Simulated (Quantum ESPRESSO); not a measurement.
# Grüneisen parameters and expansion of ScF3 (Pm-3m)

Which modes of ScF3 drive its thermal expansion?

Measurements to reproduce:
- volume expansion coefficient -24 1e-6/K near room temperature (given in “Descriptors for thermal expansion in solids”, 2017, arXiv:1701.03966)

Calculated with Quantum ESPRESSO 7.5; DFT LDA, scalar-relativistic, plane waves, PseudoDojo norm-conserving pseudopotentials.

### Step 1. Starting point

It takes space group Pm-3m (No. 221, cubic). Conventional cell: a = 4.012 Å, b = 4.012 Å, c = 4.012 Å, α = 90.00°, β = 90.00°, γ = 90.00°. Nearest to Sc lie 6 F at 2.01 Å. F has 2 Sc at 2.01 Å nearest. Farther neighbours and most contacts between anions are not listed.

### Step 2. Probe on a coarse mesh

Before spending time, one coarse run tells the gap and the pressure of the starting cell.

File probe.in:

```
&control
   calculation = 'scf'
   prefix = 'x'
   outdir = './tmp'
   pseudo_dir = './pseudo'
   tprnfor = .true.
   tstress = .true.
   verbosity = 'high'
/
&system
   ibrav = 0
   nat = 4
   ntyp = 2
   ecutwfc = 84.0
   occupations = 'smearing'
   smearing = 'gaussian'
   degauss = 0.01
/
&electrons
   conv_thr = 1.0d-07
   mixing_beta = 0.7
   electron_maxstep = 100
/
ATOMIC_SPECIES
 Sc     44.9559  Sc.upf
 F      18.9984  F.upf
CELL_PARAMETERS angstrom
     4.012450000    0.000000000    0.000000000
     0.000000000    4.012450000    0.000000000
     0.000000000    0.000000000    4.012450000
ATOMIC_POSITIONS crystal
 Sc     0.000000000   0.000000000   0.000000000
 F      0.500000000   0.000000000   0.000000000
 F      0.000000000   0.500000000   0.000000000
 F      0.000000000   0.000000000   0.500000000
K_POINTS automatic
 4 4 4 0 0 0
```

Launch:

```
OMP_NUM_THREADS=1 mpirun -n 8 pw.x -nk 8 -in probe.in > probe.out
```

Output:

```text
Program PWSCF v.7.5

     This program is part of the open-source Quantum ESPRESSO suite
     for quantum simulation of materials; please cite
         "P. Giannozzi et al., J. Phys.:Condens. Matter 21 395502 (2009);
         "P. Giannozzi et al., J. Phys.:Condens. Matter 29 465901 (2017);
         "P. Giannozzi et al., J. Chem. Phys. 152 154105 (2020);
     in publications or presentations arising from this work. More details at

     Message from routine setup:
     using ibrav=0 with symmetry is DISCOURAGED, use correct ibrav instead

     G-vector sticks info
     --------------------
     sticks:   dense  smooth     PW     G-vecs:    dense   smooth      PW
     Sum        1541    1541    437                45385    45385    7123

     Using Slab Decomposition

     bravais-lattice index     =            0
     lattice parameter (alat)  =       7.5824  a.u.
     unit-cell volume          =     435.9388 (a.u.)^3
     number of atoms/cell      =            4
     number of atomic types    =            2
     number of electrons       =        32.00
     number of Kohn-Sham states=           20
     kinetic-energy cutoff     =      84.0000  Ry
     charge density cutoff     =     336.0000  Ry
     scf convergence threshold =      1.0E-07
     mixing beta               =       0.7000
     number of iterations used =            8  plain     mixing
     Exchange-correlation= SLA  PW   NOGX NOGC
                           (   1   4   0   0   0   0   0)

     celldm(1)=   7.582432  celldm(2)=   0.000000  celldm(3)=   0.000000
     celldm(4)=   0.000000  celldm(5)=   0.000000  celldm(6)=   0.000000

     crystal axes: (cart. coord. in units of alat)
               a(1) = (   1.000000   0.000000   0.000000 )
               a(2) = (   0.000000   1.000000   0.000000 )
               a(3) = (   0.000000   0.000000   1.000000 )

     reciprocal axes: (cart. coord. in units 2 pi/alat)
               b(1) = (  1.000000  0.000000  0.000000 )
               b(2) = (  0.000000  1.000000  0.000000 )
               b(3) = (  0.000000  0.000000  1.000000 )

     PseudoPot. # 1 for Sc read from file:
     ./pseudo/Sc.upf
     Pseudo is Norm-conserving + core correction, Zval = 11.0
     Using radial grid of 1622 points,  6 beta functions with:
                l(1) =   0
                l(2) =   0
                l(3) =   1
                l(4) =   1
                l(5) =   2
                l(6) =   2

     PseudoPot. # 2 for F  read from file:
     ./pseudo/F.upf
     Pseudo is Norm-conserving + core correction, Zval =  7.0
     Using radial grid of  824 points,  5 beta functions with:
                l(1) =   0
                l(2) =   0
                l(3) =   1
                l(4) =   1
                l(5) =   2

     atomic species   valence    mass     pseudopotential
     Sc               11.00    44.95590     Sc( 1.00)
     F                 7.00    18.99840     F ( 1.00)

     48 Sym. Ops., with inversion, found

                                    s                        frac. trans.

      isym =  1     identity

 cryst.   s( 1) = (     1          0          0      )
                  (     0          1          0      )
                  (     0          0          1      )

 cart.    s( 1) = (  1.0000000  0.0000000  0.0000000 )
                  (  0.0000000  1.0000000  0.0000000 )
                  (  0.0000000  0.0000000  1.0000000 )

      isym =  2     180 deg rotation - cart. axis [0,0,1]

 cryst.   s( 2) = (    -1          0          0      )
                  (     0         -1          0      )
                  (     0          0          1      )

 cart.    s( 2) = ( -1.0000000  0.0000000  0.0000000 )
                  (  0.0000000 -1.0000000  0.0000000 )
                  (  0.0000000  0.0000000  1.0000000 )

      isym =  3     180 deg rotation - cart. axis [0,1,0]

 cryst.   s( 3) = (    -1          0          0      )
                  (     0          1          0      )
                  (     0          0         -1      )

 cart.    s( 3) = ( -1.0000000  0.0000000  0.0000000 )
                  (  0.0000000  1.0000000  0.0000000 )
                  (  0.0000000  0.0000000 -1.0000000 )

      isym =  4     180 deg rotation - cart. axis [1,0,0]

 cryst.   s( 4) = (     1          0          0      )
                  (     0         -1          0      )
                  (     0          0         -1      )

 cart.    s( 4) = (  1.0000000  0.0000000  0.0000000 )
                  (  0.0000000 -1.0000000  0.0000000 )
                  (  0.0000000  0.0000000 -1.0000000 )

      isym =  5     180 deg rotation - cart. axis [1,1,0]

 cryst.   s( 5) = (     0          1          0      )
[...]
cart.    s( 5) = (  0.0000000  1.0000000  0.0000000 )
[...]
isym =  6     180 deg rotation - cart. axis [1,-1,0]

 cryst.   s( 6) = (     0         -1          0      )
[...]
cart.    s( 6) = (  0.0000000 -1.0000000  0.0000000 )
[...]
isym =  7      90 deg rotation - cart. axis [0,0,-1]

 cryst.   s( 7) = (     0         -1          0      )
[...]
cart.    s( 7) = (  0.0000000  1.0000000  0.0000000 )
[...]
isym =  8      90 deg rotation - cart. axis [0,0,1]

 cryst.   s( 8) = (     0          1          0      )
[...]
cart.    s( 8) = (  0.0000000 -1.0000000  0.0000000 )
[...]
isym =  9     180 deg rotation - cart. axis [1,0,1]

 cryst.   s( 9) = (     0          0          1      )
[...]
cart.    s( 9) = (  0.0000000  0.0000000  1.0000000 )
[...]
isym = 10     180 deg rotation - cart. axis [-1,0,1]

 cryst.   s(10) = (     0          0         -1      )
[...]
cart.    s(10) = (  0.0000000  0.0000000 -1.0000000 )
[...]
isym = 11      90 deg rotation - cart. axis [0,1,0]

 cryst.   s(11) = (     0          0         -1      )
[...]
cart.    s(11) = (  0.0000000  0.0000000  1.0000000 )
[...]
isym = 12      90 deg rotation - cart. axis [0,-1,0]

 cryst.   s(12) = (     0          0          1      )
[...]
cart.    s(12) = (  0.0000000  0.0000000 -1.0000000 )
[...]
isym = 13     180 deg rotation - cart. axis [0,1,1]

 cryst.   s(13) = (    -1          0          0      )
[...]
cart.    s(13) = ( -1.0000000  0.0000000  0.0000000 )
[...]
occupation numbers
     1.0000   1.0000   1.0000   1.0000   1.0000   1.0000   1.0000   1.0000
     1.0000   1.0000   1.0000   1.0000   1.0000   1.0000   1.0000   1.0000
     0.0000   0.0000   0.0000   0.0000

          k = 0.0000 0.2500 0.2500 (  5670 PWs)   bands (ev):

   -45.9553 -25.1560 -25.1531 -24.9250 -20.0368 -19.5940 -19.5206  -2.9851
    -2.9409  -2.2252  -2.2206  -1.4870  -1.4572  -1.4202  -1.3848  -0.9649
     6.0940   6.1190   6.4720   7.7587

     occupation numbers
     1.0000   1.0000   1.0000   1.0000   1.0000   1.0000   1.0000   1.0000
     1.0000   1.0000   1.0000   1.0000   1.0000   1.0000   1.0000   1.0000
     0.0000   0.0000   0.0000   0.0000

          k = 0.0000 0.2500-0.5000 (  5676 PWs)   bands (ev):

[...]
6.1257   6.5630   6.8765   7.8863

     occupation numbers
[...]
0.0000   0.0000   0.0000   0.0000

          k = 0.0000-0.5000-0.5000 (  5656 PWs)   bands (ev):

[...]
6.5821   6.5821   7.2275   8.0787

     occupation numbers
[...]
0.0000   0.0000   0.0000   0.0000

          k = 0.2500 0.2500 0.2500 (  5674 PWs)   bands (ev):

[...]
6.4585   6.5058   6.5058   8.7945

     occupation numbers
[...]
0.0000   0.0000   0.0000   0.0000

          k = 0.2500 0.2500-0.5000 (  5660 PWs)   bands (ev):

[...]
6.5084   6.8790   6.9113   8.8053

     occupation numbers
[...]
0.0000   0.0000   0.0000   0.0000

          k = 0.2500-0.5000-0.5000 (  5684 PWs)   bands (ev):

   -45.9478 -25.3490 -25.3490 -25.1467 -19.5590 -19.1218 -19.1218  -3.7364
    -3.6609  -2.9240  -2.8635  -2.5295  -2.5295  -0.8755  -0.8755  -0.6082
     6.9146   6.9146   7.2503   9.1802

     occupation numbers
     1.0000   1.0000   1.0000   1.0000   1.0000   1.0000   1.0000   1.0000
     1.0000   1.0000   1.0000   1.0000   1.0000   1.0000   1.0000   1.0000
     0.0000   0.0000   0.0000   0.0000

          k =-0.5000-0.5000-0.5000 (  5616 PWs)   bands (ev):

   -45.9453 -25.3462 -25.3462 -25.3462 -19.1191 -19.1191 -19.1191  -3.7636
    -3.6572  -3.6572  -2.8963  -2.8963  -2.8963  -0.6057  -0.6057  -0.6057
     7.2756   7.2756   7.2756  10.2010

     occupation numbers
     1.0000   1.0000   1.0000   1.0000   1.0000   1.0000   1.0000   1.0000
     1.0000   1.0000   1.0000   1.0000   1.0000   1.0000   1.0000   1.0000
     0.0000   0.0000   0.0000   0.0000

     the Fermi energy is     4.2012 ev

!    total energy              =    -244.84424687 Ry
     estimated scf accuracy    <       0.00000001 Ry
     smearing contrib. (-TS)   =      -0.00000000 Ry
     internal energy E=F+TS    =    -244.84424687 Ry

     The total energy is F=E-TS. E is the sum of the following terms:
     one-electron contribution =    -159.39535970 Ry
     hartree contribution      =      91.72638995 Ry
     xc contribution           =     -48.45960482 Ry
     ewald contribution        =    -128.71567231 Ry

     convergence has been achieved in   7 iterations

     Forces acting on atoms (cartesian axes, Ry/au):

     atom    1 type  1   force =     0.00000000    0.00000000    0.00000000
     atom    2 type  2   force =     0.00000000    0.00000000    0.00000000
     atom    3 type  2   force =     0.00000000    0.00000000    0.00000000
     atom    4 type  2   force =     0.00000000    0.00000000    0.00000000
     The non-local contrib.  to forces
     atom    1 type  1   force =     0.00000000    0.00000000    0.00000000
     atom    2 type  2   force =     0.00000000    0.00000000    0.00000000
     atom    3 type  2   force =     0.00000000    0.00000000    0.00000000
     atom    4 type  2   force =     0.00000000    0.00000000    0.00000000
     The ionic contribution  to forces
     atom    1 type  1   force =    -0.00000000   -0.00000000   -0.00000000
     atom    2 type  2   force =     0.00000000   -0.00000000   -0.00000000
     atom    3 type  2   force =    -0.00000000    0.00000000   -0.00000000
     atom    4 type  2   force =    -0.00000000   -0.00000000    0.00000000
     The local contribution  to forces
     atom    1 type  1   force =    -0.00000000   -0.00000000   -0.00000000
     atom    2 type  2   force =     0.00000000    0.00000000    0.00000000
     atom    3 type  2   force =     0.00000000    0.00000000    0.00000000
     atom    4 type  2   force =     0.00000000    0.00000000    0.00000000
     The core correction contribution to forces
[...]
The Hubbard contrib.    to forces
     atom    1 type  1   force =     0.00000000    0.00000000    0.00000000
     atom    2 type  2   force =     0.00000000    0.00000000    0.00000000
     atom    3 type  2   force =     0.00000000    0.00000000    0.00000000
     atom    4 type  2   force =     0.00000000    0.00000000    0.00000000
     The SCF correction term to forces
     atom    1 type  1   force =     0.00000000    0.00000000    0.00000000
     atom    2 type  2   force =     0.00000000   -0.00000000   -0.00000000
     atom    3 type  2   force =    -0.00000000    0.00000000   -0.00000000
     atom    4 type  2   force =    -0.00000000    0.00000000   -0.00000000

     Total force =     0.000000     Total SCF correction =     0.000000

     Computing stress (Cartesian axis) and pressure

          total   stress  (Ry/bohr**3)                   (kbar)     P=      -31.67
  -0.00021526   0.00000000   0.00000000          -31.67        0.00        0.00
   0.00000000  -0.00021526   0.00000000            0.00      -31.67        0.00
   0.00000000   0.00000000  -0.00021526            0.00        0.00      -31.67

     kinetic stress (kbar)  29615.42      0.00      0.00
                                0.00  29615.42      0.00
                                0.00      0.00  29615.42

     local   stress (kbar) -18285.24     -0.00     -0.00
                               -0.00 -18285.24      0.00
                               -0.00      0.00 -18285.24

     nonloc. stress (kbar)  -2395.43      0.00      0.00
                                0.00  -2395.43      0.00
                                0.00      0.00  -2395.43

     hartree stress (kbar)  10317.52      0.00      0.00
                                0.00  10317.52      0.00
                                0.00      0.00  10317.52

     exc-cor stress (kbar)  -1605.85      0.00      0.00
                                0.00  -1605.85      0.00
                                0.00      0.00  -1605.85

     corecor stress (kbar)  -3199.97     -0.00      0.00
                               -0.00  -3199.97      0.00
                                0.00      0.00  -3199.97

     ewald   stress (kbar) -14478.13     -0.00      0.00
                               -0.00 -14478.13      0.00
                                0.00      0.00 -14478.13

     hubbard stress (kbar)      0.00      0.00      0.00
                                0.00      0.00      0.00
                                0.00      0.00      0.00

     DFT-D   stress (kbar)      0.00      0.00      0.00
[...]
XDM     stress (kbar)      0.00      0.00      0.00
[...]
dft-nl  stress (kbar)      0.00      0.00      0.00
                                0.00      0.00      0.00
                                0.00      0.00      0.00

     TS-vdW  stress (kbar)      0.00      0.00      0.00
                                0.00      0.00      0.00
                                0.00      0.00      0.00

     MDB     stress (kbar)      0.00      0.00      0.00
                                0.00      0.00      0.00
                                0.00      0.00      0.00

     3D-RISM stress (kbar)      0.00      0.00      0.00
                                0.00      0.00      0.00
                                0.00      0.00      0.00

     Writing all to output data dir ./tmp/x.save/ :
     XML data file, charge density, pseudopotentials, collected wavefunctions

   JOB DONE.
```

Run time: 3.7 s. Hardware: 8 MPI ranks of Arm Neoverse V1, shared host; 29 s of CPU time.

A gap read on the k-mesh alone can miss the band edges.

Numbers from this step:

```yaml
volume_per_atom: 16.15 Å³
pressure: -3.167 GPa
gap_on_the_k_mesh: 6.235 eV
```

The start is under -3.2 GPa at this level and looks like an insulator or semiconductor on this mesh.

(Part 1 of 8 ends here.)

[Logs are printed without paths, hosts, clocks, repeated set-up lines and the standing remarks that a program may print on its own settings, such as how far it seeks lower states.]

[Hosts, paths, dates, database ids (printed as entryN), source tags and the programs' standing remarks are cut or masked in the printed files.]

[A step with changed settings may run another functional than the one named; its input shows which.]

[Pressures of single members of a volume series are the stress at the run's cutoff; with an incomplete basis they can lie off −dE/dV of the same runs, and they are not shown converged.]
